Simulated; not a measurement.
# Vibrations at B_C-B_C in C (Fd-3m)

Aim: the vibrational modes that B_C-B_C brings to C (Fd-3m) at charge 0. Model: a cell of 64 host atoms with 2 B put on sites of the host, relaxed beforehand.

Measured beforehand: B-B dimer A1g stretching mode (broad Raman band): 455 cm⁻¹, by Raman, 632.8 nm; sample: freestanding 60 um HFCVD polycrystalline film, nB = 2.7e21 cm-3 (“High-pressure behavior of superconducting boron-doped diamond”, 2017, arxiv:1709.07611). The runs below try to reproduce this.

Method: plane-wave PAW DFT, r2SCAN; finite-displacement force constants among the atoms nearest to a defect, the others at rest.

## Step 1: The structure

The cell holds 64 atoms: 62 C and 2 B. Its edges and angles: a = 7.121 Å, b = 7.121 Å, c = 7.121 Å, α = 90.0°, β = 90.0°, γ = 90.0°. It derives from C (space group Fd-3m). Nearest the centre at fractional (0.438, 0.438, 0.562): B16 at 0.94 Å, B57 at 0.94 Å, C12 at 1.96 Å, C27 at 1.96 Å, C23 at 1.96 Å, C42 at 1.96 Å, C38 at 1.97 Å, C61 at 1.97 Å.

The cell's shortest repeat is 7.1 Å.

## Step 2: Vibrational modes, charge 0

Displacing only the atoms next to the defect is far cheaper than the whole cell and serves for modes that stay there; each atom costs up to six self-consistent solves.

The 17 atoms nearest to the defect's starting centre are displaced in turn, the others stay at rest.

The choice cuts a shell of neighbours at 2.65 Å, so modes on the outermost atoms depend on the cut, which can also split degenerate modes.

Contents of phon.q0/input.yaml:

```yaml
crystal:
  lattice:
    - [7.1205178, 0.0, 0.0]
    - [0.0, 7.1205178, 0.0]
    - [0.0, 0.0, 7.1205178]
  atoms:
    - { symbol: C, position: [0.00116115285, 0.00061401614, -0.00043017457] }
    - { symbol: C, position: [0.00036245918, 0.25049007246, 0.24889661612] }
    - { symbol: C, position: [0.25103700573, -0.00018167692, 0.24889632664] }
    - { symbol: C, position: [0.25115357837, 0.2506116061, -0.0004603606] }
    - { symbol: C, position: [0.12540814801, 0.12486172569, 0.1250798459] }
    - { symbol: C, position: [0.12402493033, 0.37422899765, 0.37360910687] }
    - { symbol: C, position: [0.37477829253, 0.12347851627, 0.37360734964] }
    - { symbol: C, position: [0.37582593463, 0.37528136384, 0.12526424633] }
    - { symbol: C, position: [0.00103864065, 0.00049512001, 0.49890537364] }
    - { symbol: C, position: [0.00118423123, 0.25060737446, 0.74957202589] }
    - { symbol: C, position: [0.25115153331, 0.00064260052, 0.74957043647] }
    - { symbol: C, position: [0.24942578953, 0.24887805597, 0.49316699275] }
    - { symbol: C, position: [0.12396307325, 0.12341958958, 0.62555559072] }
    - { symbol: C, position: [0.12396367916, 0.37462580045, 0.87676180807] }
    - { symbol: C, position: [0.37517038271, 0.12342216861, 0.87675964837] }
    - { symbol: B, position: [0.36191201437, 0.36136609501, 0.63882313583] }
    - { symbol: C, position: [0.00103649455, 0.50127616956, -0.00031218] }
    - { symbol: C, position: [0.00077609789, 0.75047081801, 0.24971073] }
    - { symbol: C, position: [0.24930343193, 0.5011004579, 0.24832785196] }
    - { symbol: C, position: [0.25103528383, 0.75128500315, 0.00036383232] }
    - { symbol: C, position: [0.12459472439, 0.6248431061, 0.12466570583] }
    - { symbol: C, position: [0.12459528538, 0.87551836453, 0.37533997412] }
    - { symbol: C, position: [0.368858643, 0.62645746379, 0.37372370486] }
    - { symbol: C, position: [0.37459881877, 0.8748413625, 0.12534248292] }
    - { symbol: C, position: [0.00096157514, 0.50005214793, 0.50013219203] }
    - { symbol: C, position: [0.00036110451, 0.75128448821, 0.74969329787] }
    - { symbol: C, position: [0.24942486121, 0.50701816475, 0.75130679762] }
    - { symbol: C, position: [0.24930554865, 0.75185307302, 0.49907915121] }
    - { symbol: C, position: [0.12402668317, 0.62657299533, 0.62595456245] }
    - { symbol: C, position: [0.12540809914, 0.87510393038, 0.87532219814] }
    - { symbol: C, position: [0.37477894551, 0.6265768953, 0.87670492385] }
    - { symbol: C, position: [0.37582533223, 0.87491841289, 0.62490053719] }
    - { symbol: C, position: [0.50182169827, 0.00049181064, -0.00031165608] }
    - { symbol: C, position: [0.50164405355, 0.24875712503, 0.24832785187] }
    - { symbol: C, position: [0.75101468393, 0.00022813849, 0.24971057892] }
    - { symbol: C, position: [0.75182752338, 0.25048818398, 0.00036579446] }
    - { symbol: C, position: [0.62538782589, 0.12404649867, 0.12466768185] }
    - { symbol: C, position: [0.62700120352, 0.36831730831, 0.37372125686] }
    - { symbol: C, position: [0.87606286899, 0.12404808546, 0.37534083175] }
    - { symbol: C, position: [0.87538675444, 0.37405294198, 0.12534263565] }
    - { symbol: C, position: [0.5005989299, 0.00041514895, 0.5001324398] }
    - { symbol: C, position: [0.50756509956, 0.24887891124, 0.75130604605] }
    - { symbol: C, position: [0.75182600529, -0.00018374379, 0.74969442762] }
    - { symbol: C, position: [0.75239636579, 0.24876173191, 0.49907664759] }
    - { symbol: C, position: [0.62711879008, 0.1234804946, 0.62595194917] }
    - { symbol: C, position: [0.62712051322, 0.37423225875, 0.87670450833] }
    - { symbol: C, position: [0.87564798266, 0.12486143366, 0.87532270504] }
    - { symbol: C, position: [0.87546243844, 0.37528173378, 0.6249000202] }
    - { symbol: C, position: [0.5005989073, 0.50005214414, -0.00023083938] }
    - { symbol: C, position: [0.50125281811, 0.75191155369, 0.24827338468] }
    - { symbol: C, position: [0.75246189507, 0.50070594525, 0.24827086355] }
    - { symbol: C, position: [0.75101572519, 0.75047104307, -4.497698e-05] }
    - { symbol: C, position: [0.62527119614, 0.62472156401, 0.12549302585] }
    - { symbol: C, position: [0.62527249295, 0.87469205491, 0.37546258678] }
    - { symbol: C, position: [0.87524114381, 0.62472539153, 0.37546084954] }
    - { symbol: C, position: [0.87526206161, 0.87471764634, 0.12546485797] }
    - { symbol: B, position: [0.5145215507, 0.51397711638, 0.48620179748] }
    - { symbol: C, position: [0.50164475228, 0.75185314746, 0.7514232503] }
    - { symbol: C, position: [0.75239743906, 0.5011030687, 0.75142107254] }
    - { symbol: C, position: [0.75246146176, 0.75191399712, 0.49947763076] }
    - { symbol: C, position: [0.62700185391, 0.62645938059, 0.63186170031] }
    - { symbol: C, position: [0.62538571655, 0.87551573482, 0.87613743871] }
    - { symbol: C, position: [0.87606164816, 0.62484133716, 0.87613669984] }
    - { symbol: C, position: [0.87538551711, 0.87484083863, 0.62613114832] }
  host:
    repeats: [2, 2, 2]
    atoms:
      - { symbol: C, position: [0.0, 0.0, 0.0] }
      - { symbol: C, position: [0.0, 0.5, 0.5] }
      # ... 6 more atoms of the perfect host
basis:
  ecutwfc: 500
  xc_grid: 2
hamiltonian:
  xc: r2scan
kpoints:
  mp_grid: { grid: [1, 1, 1] }
scf:
  occupations: { method: fermi_dirac, width: 0.01 }
  max_iter: 60
output: {}
checkpoint:
  read: "../q0.relax_smeared.run"
  write: "../phon.q0.run"
  compress: false
  write_wavefunctions: false
  write_every: 100000
phonons:
  supercell: [1, 1, 1]
  displaced_sites: [5, 6, 11, 15, 18, 22, 26, 27, 28, 30, 33, 37, 41, 44, 56, 57, 60]
```

Run with:

```sh
dft run input.yaml --threads 4 --pin off --max-ram 8478MiB --backend cpu --events-out ev --progress --plain --runs-dir out
```

Numbers of over 12 decimals in the logs are rounded to 6 here.

Output:

```text
[... repeated set-up lines and file paths are left out, and long positions are rounded to six places ...]
Warning: the atoms were moved onto the symmetric positions of the space group found under crystal.symmetry.tolerance 1.0e-5 (fractional; [...]
Warning: basis.xc_grid 2: finite-displacement phonons take 5 at the least, and a number is run as typed, so the frequencies can be off [figures from the program's tests cut]
Warning: checkpoint.read: the run can stay near the saved state's solution: 60 site(s) moved relative to the saved geometry (max |Δs| = 7.281e-6 fractional); [...]
Engine: dft, aarch64-unknown-linux-gnu
Pseudopotentials: kind: paw
Pseudopotential: C, paw, valence charge 4, recommended cutoff 500 eV (meta_gga), C.paw
Pseudopotential: B, paw, valence charge 3, recommended cutoff 500 eV (meta_gga), B.paw
Functional definition: r2SCAN
  parameter k0 = 0.174
  parameter k1 = 0.065
  parameter a1 = 4.9479
  exchange = r2scan_x(k0 = k0, k1 = k1, a1 = a1)
  correlation = r2scan_c
Crystal: 64 atoms, lattice volume = 361.023 Å³
Basis set: ecut = 500 eV, 9093 PW (Γ), exchange–correlation on 108×108×108 points (8 copies of the dense FFT grid, shifted against one another)
Bands: 191, of which v1, the nominal top of the filled ones, is band 127 counted from 1 (126 counted from 0)
Symmetry: 12 space group operations
k-points: 1
Non-local potential: C, projectors of the file, l = 0: 2, l = 1: 2, l = 2: 1
Non-local potential: B, projectors of the file, l = 0: 2, l = 1: 2, l = 2: 1
PAW form: soft (Blöchl's): semilocal exchange-correlation on the pseudo side does not see the compensation charge
PAW frozen core: C, regenerated for the run's functional (the file was generated under x = pbe(κ = 0.804, μ = 0.219515), c = pbe(β = 0.066725))
PAW frozen core: B, regenerated for the run's functional (the file was generated under x = pbe(κ = 0.804, μ = 0.219515), c = pbe(β = 0.066725))
PAW one-centre angular grid: C, 302 points (default); XC on 239 of its mesh's 2573 points in the sphere
PAW one-centre angular grid: B, 302 points (default); XC on 160 Gauss nodes
Initial density: read from a saved state, or passed on in memory by an earlier SCF of this step, an earlier step, the calling program or the single point that the run made first, carried with its atoms to this geometry
Initial wavefunctions: pseudopotential atomic-orbital guess
Functional: x = r2scan, c = r2scan; τ floored in thin density (d = 2e-4 eV/Å³)
iter 1 solved again at ethr=4.75e-8 eV; its pass at ethr=3.10e-3 eV (dr2=1.21e-4 eV) is discarded
SCF iter   1: F=—  HF=-15902.189699 eV  |F-HF|=—  |Δ(HF+E_count)|=         —  Δρ=8.10e-7  dr2=1.42e-9  dr2_τ=2.61e-7  ethr=4.75e-8  ⟨swp⟩=11.0  Hψ=2157  notcnv=0  defer=10
eigensolver tolerance schedule: the retry pair's looser diagonalisation over-reported the residual by 84630.94 of it (diagonalisation noise at an unbounded share of the residual, at the tolerance the schedule requests for it); [...]
preconditioner: auto → Resta (q_TF=auto, 2.573 Å⁻¹)  ε∞=4.0  [insulator: Δε(μ)=1.508 eV  Ē_g=18.069 eV  σ=0.010 eV  W_gap=1.00  n_scr=92 (ndim 8)  ℏωp=31.1 eV  f_vac=0.000  D(μ)=0.00/eV (n_scr^D=0)  ε∞_Penn≈4.0]
SCF iter   2: F=—  HF=-15902.189684 eV  |F-HF|=—  |Δ(HF+E_count)|=   1.52e-5  Δρ=5.49e-7  dr2=7.00e-10  dr2_τ=6.32e-11  ethr=1.00e-12  ⟨swp⟩=5.0  Hψ=513  notcnv=0  defer=10
SCF iter   3: F=—  HF=-15902.189684 eV  |F-HF|=—  |Δ(HF+E_count)|=  1.47e-10  Δρ=2.41e-7  dr2=1.42e-10  dr2_τ=7.02e-12  ethr=1.00e-12  ⟨swp⟩=1.0  Hψ=134  notcnv=0  defer=10
SCF iter   4: F=-15902.189684 eV  HF=-15902.189684 eV  |F-HF|=1.27e-11  |Δ(HF+E_count)|=  6.73e-11  Δρ=6.98e-8  dr2=6.95e-12  dr2_τ=1.94e-12  ethr=1.00e-12  ⟨swp⟩=23.0  Hψ=1104  notcnv=0
SCF 1 converged in 4 iterations: F = -15902.189684 eV  dr2 = 6.95e-12
[...]
SCF 2 converged in 2 iterations: F = -15902.189684 eV  dr2 = 1.66e-12
Symmetry: 2 space group operations
[...]
SCF 3 converged in 7 iterations: F = -15902.189578 eV  dr2 = 1.28e-12
[...]
SCF 4 converged in 5 iterations: F = -15902.189567 eV  dr2 = 4.11e-13
Symmetry: 1 space group operations
[...]
SCF 5 converged in 7 iterations: F = -15902.189550 eV  dr2 = 2.88e-12
[...]
SCF 6 converged in 5 iterations: F = -15902.189548 eV  dr2 = 3.74e-13
[...]
SCF 7 converged in 7 iterations: F = -15902.189541 eV  dr2 = 2.67e-12
[...]
SCF 8 converged in 5 iterations: F = -15902.189540 eV  dr2 = 3.73e-13
[...]
SCF 9 converged in 7 iterations: F = -15902.189536 eV  dr2 = 2.10e-12
[...]
SCF 10 converged in 5 iterations: F = -15902.189537 eV  dr2 = 3.60e-13
[...]
SCF 11 converged in 7 iterations: F = -15902.189538 eV  dr2 = 2.14e-12
[...]
SCF 12 converged in 5 iterations: F = -15902.189539 eV  dr2 = 3.79e-13
[...]
SCF 13 converged in 7 iterations: F = -15902.189536 eV  dr2 = 1.75e-12
[...]
SCF 14 converged in 5 iterations: F = -15902.189538 eV  dr2 = 3.96e-13
SCF converged after 2 iterations
Free energy (F): -15902.189684 eV
Harris-Foulkes:  -15902.189684 eV  (|F-HF|=0.00e0)
Internal energy: -15902.189684 eV  (E = F + TS)
E sigma→0 (E₀):  -15902.189684 eV
Fermi energy:    14.158448 eV
--- Per-component energies (eV) ---
  E_band       = 991.823990
  E_kinetic    = 5857.414571
  E_local      = -3876.961879  (includes V_loc(G=0)·N_el)
  E_nonlocal   = 1656.936492
  E_hartree    = 876.069587
  E_xc         = -3042.040171
  E_vxc        = -4199.581073  (∫ρ·V_xc dr)
  E_paw        = -6409.849979  (= ΣΔE_a)
  E_vpaw       = -419.346429  (= ΣTr[D̂ρ^β])
  E_aug_tail   = 0.000260  (compensation charges beyond the density's cutoff)
  E_vtau       = 221.222900  (kinetic-family band-sum trace: ∫τ·v_τ [+ j·A + Jᵃ·Aᵃ] dr)
  E_ewald      = -10962.185709
  E_core_change = -1.572856  (= ΣΔE_core)
  E_smearing   = -0.000000  (= −TS)
  E_closure    = -0.000000  (closes the sum)
  Σ components = -15902.189684   (vs F -15902.189684, Δ=0.00e0)
--- Forces (eV/Å), atoms counted from 1 ---
  atom   1  C     -0.00083850    -0.00083850     0.00083850
  atom   2  C     -0.00004445    -0.00175413     0.00109510
  [... 3 atoms left out ...]
  atom   6  C      0.00003330    -0.00014583    -0.00012943
  [... 5 atoms left out ...]
  atom  12  C      0.00023575     0.00023575     0.00047133
  [... 3 atoms left out ...]
  atom  16  B      0.00230984     0.00230984    -0.00230984
  [... 6 atoms left out ...]
  atom  23  C      0.00047133    -0.00023575     0.00023575
  [... 3 atoms left out ...]
  atom  27  C      0.00023575    -0.00047133    -0.00023575
  [... 1 atom left out ...]
  atom  29  C      0.00003330     0.00012943     0.00014583
  [... 8 atoms left out ...]
  atom  38  C     -0.00023575     0.00047133     0.00023575
  [... 3 atoms left out ...]
  atom  42  C     -0.00047133     0.00023575    -0.00023575
  [... 14 atoms left out ...]
  atom  57  B     -0.00230984    -0.00230984     0.00230984
  [... 3 atoms left out ...]
  atom  61  C     -0.00023575    -0.00023575    -0.00047133
  [... 3 atoms left out ...]
  max |Σ_I F_I| component: 6.51e-19 eV/Å
--- Band table (eV) ---
  k-point 0: bands = ["-9.3637", "-7.0802", "-7.0802", "-7.0206", [... 183 left out ...] "24.6131", "24.6980", "24.7379", "24.7379"]
--- Phonons: 12 displaced members + reference (amplitude 0.0025 Å, Σ member SCF iterations 72) ---
  symmetry images taken by strict's conditions (phonons.symmetry_images: auto; settled by no image being taken that strict refuses)
  force constants formed among 17 of 64 sites (C 5, C 6, C 11, B 15, C 18, C 22, C 26, C 27, C 28, C 30, C 33, C 37, C 41, C 44, B 56, C 57, C 60); the other 47 at rest. The modes move the named sites alone.
  the frequencies, the zero-point energy and the sums are of the block with the acoustic sum rule laid on its rows. Row sums over every site: 3.0e-2 eV/Å² at the most
  transpose residual: 4.6e-4 eV/Å²
  largest component of a force at the reference: 2.3e-3 eV/Å on a named site, 3.5e-3 eV/Å on a site at rest
  frequencies among the named sites at Γ of the cell (cm⁻¹): 599.56 603.63 619.86 636.80 655.23 672.68 688.53 700.46 724.23 739.62 740.47 791.25 794.25 818.37 835.17 863.67 871.42 891.40 897.20 932.63 958.66 965.30 975.61 982.81 998.03 1014.57 1030.57 1031.74 [...]
  unstable modes among the named sites: 0
  frequencies as built, with no sum rule (cm⁻¹): 599.72 603.77 620.01 636.97 655.43 672.86 688.47 700.41 724.02 739.43 740.32 791.12 794.15 818.40 835.11 863.50 871.25 891.29 897.07 932.55 958.53 965.19 975.58 982.67 997.88 1014.42 1030.46 1031.63 1045.66 [...]
  zero-point energy: 3.121886 eV/cell   skipped modes (ω ≤ 0): 0
  not written: the harmonic force-constant file, the file of eigenvectors (these modes' are written with the force constants), the density of states and the dispersion, which are of every site
```

Wall time 68 s (4 threads of Arm Neoverse V2, shared host); peak memory 0.65 GiB; 3.2 min of CPU time.

Frequencies (cm⁻¹): 600, 604, 620, 637, 655, 673, 689, 700, 724, 740, 740, 791, 794, 818, 835, 864, 871, 891, 897, 933, 959, 965, 976, 983, 998, 1015, 1031, 1032, 1046, 1052, 1069, 1076, 1111, 1132, 1144, 1150, 1158, 1162, 1178, 1183, 1195, 1215, 1223, 1230, 1239, 1242, 1256, 1291, 1294, 1338, 1341.

The highest modes, neighbours within 0.3 cm⁻¹ together, with the atoms that hold the largest share of the mass-weighted motion:

```tsv
mode (cm⁻¹)	modes	mostly on	share
1341	1	2 B atoms	0.45
1338	1	4 C atoms	0.47
1294	1	5 C atoms	0.48
1291	1	5 C atoms	0.51
1256	1	11 C atoms	0.92
1242	1	8 C atoms	0.88
1239	1	10 C atoms	0.85
1230	1	15 C atoms	0.99
1223	1	9 C atoms	0.90
1215	1	11 C atoms	0.96
1195	1	8 C atoms	0.84
1183	1	11 C atoms	0.89
```

Displacements in the mode at 1341 cm⁻¹, the longest set to 1:

```tsv
atom	x	y	z
B57	0.81	-0.31	0.50
B16	0.79	-0.27	0.52
C23	-0.65	0.32	-0.35
C42	-0.56	0.31	-0.32
C12	-0.31	-0.12	-0.43
C61	-0.29	-0.13	-0.36
C27	-0.24	0.24	0.00
C38	-0.24	0.23	0.03
```

The same force constants with one atom's mass changed (harmonic; one of equivalent atoms and modes; a selection: the three modes with most weight on each atom were tried, and rows pass where the shift fits the atom's share).

```tsv
atom	mass (u)	new mass (u)	mode (cm⁻¹)	with the new mass (cm⁻¹)	old over new
B16	10.810	10.013	673	684	0.983
B57	10.810	10.013	655	664	0.987
B16	10.810	10.013	604	610	0.990
C12	12.011	13.003	724	717	1.010
C12	12.011	14.003	724	710	1.020
```

## Step 3: Results

```yaml
atoms_displaced: 17
highest_modes: 1341, 1338, 1294, 1291 cm⁻¹
highest_mode_lies_on: 2 B atoms, share 0.45
frequencies_r2scan_computed_and_measured: 600 and 455 cm⁻¹
```

What this shows: The highest mode among the displaced atoms lies at 1341 cm⁻¹, with a share of 0.45 on 2 B atoms. In the relaxed cell the nearest neighbours of B57 are C38 at 1.54 Å, C23 at 1.54 Å and C61 at 1.54 Å. The host's own highest mode isn't part of this session. A mode that lies inside the host's spectrum is discrete here only because the far atoms are held, so locality is settled only for modes far above it, such as stretches of hydrogen. Against the measured 455 cm⁻¹ (arxiv:1709.07611), the nearest computed mode is 600 cm⁻¹: 145 cm⁻¹ too high (32 %). The measured line is paired with the nearest computed mode by frequency alone. Limits: harmonic modes at zero temperature, the far atoms held, one cell of 64 atoms sampled at the zone centre, and r2SCAN's own bond lengths, which move frequencies by a few per cent. The run warns that the grid of the exchange–correlation energy is coarse for finite displacements.

[Logs are printed without paths, hosts, clocks, repeated set-up lines and the standing remarks that a program may print on its own settings, such as how far it seeks lower states.]

[Hosts, paths, dates, database ids (printed as entryN), source tags and the programs' standing remarks are cut or masked in the printed files.]

[For some hosts the program warned that the k-mesh of the response run may be too coarse for force constants and the static dielectric constant; such warnings are not shown here.]
